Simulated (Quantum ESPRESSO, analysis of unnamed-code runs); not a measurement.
Entries from a set of simulations; values are calculated unless marked as measured.

## Vibrations at H_i in AlClO (Pmmn) from displaced atoms (Quantum ESPRESSO)

The cell holds 49 atoms: 16 Al, 16 Cl, 16 O and 1 H. Its edges and angles: a = 9.529 Å, b = 9.529 Å, c = 7.615 Å, α = 90.0°, β = 90.0°, γ = 81.6°. It derives from AlClO. Nearest the centre at fractional (0.571, 0.429, 0.566): H49 at 0.89 Å, Cl41 at 0.98 Å, Cl30 at 2.40 Å, Cl31 at 2.58 Å, Al25 at 2.66 Å, Cl44 at 2.67 Å, O46 at 3.49 Å, O33 at 3.52 Å. The cell carries charge +1.

| Item | Value |
| --- | --- |
| method | Quantum ESPRESSO plane-wave DFT, LDA, GBRV 1.5 LDA potentials; relaxation of all atoms of a defect supercell at fixed charge in a uniform background (and 2 further levels or steps) |
| program | Quantum ESPRESSO 7.5 and analysis of the unnamed code runs 0.2.0 |
| settings of one run | cutoff 612.256 eV, 136 bands, valence H: 1.0, Cl: 7.0, O: 6.0, Al: 3.0 e, potential kinds H: us, Cl: us, O: us, Al: us, LDA form PZ81 |
| cost | 31 runs, 23 min in all on 4 MPI ranks of Arm Neoverse V2, shared host (the runs of this entry) |
| notes | The cell carries charge +1 in a uniform background. The program’s warnings: negative rho. Limits: harmonic modes at zero temperature, one cell at the zone centre, and LDA’s own bond lengths, which move frequencies by a few per cent; hydrogen in a bridge or a short hydrogen bond is strongly anharmonic, and modes on the outer displaced atoms depend on the cut. |
| atoms displaced | 5 |
| highest modes | 2015, 624, 389, 291 cm⁻¹ |
| highest mode lies on | H49, share 0.97 |

The highest mode lies at 2015 cm⁻¹, with a share of 0.97 on H49. In the relaxed cell the nearest neighbours of H49 are Cl41 at 1.38 Å, Cl31 at 2.00 Å and Cl20 at 2.85 Å.

[Hosts, paths, dates, database ids (printed as entryN), source tags and the programs' standing remarks are cut or masked in the printed files.]
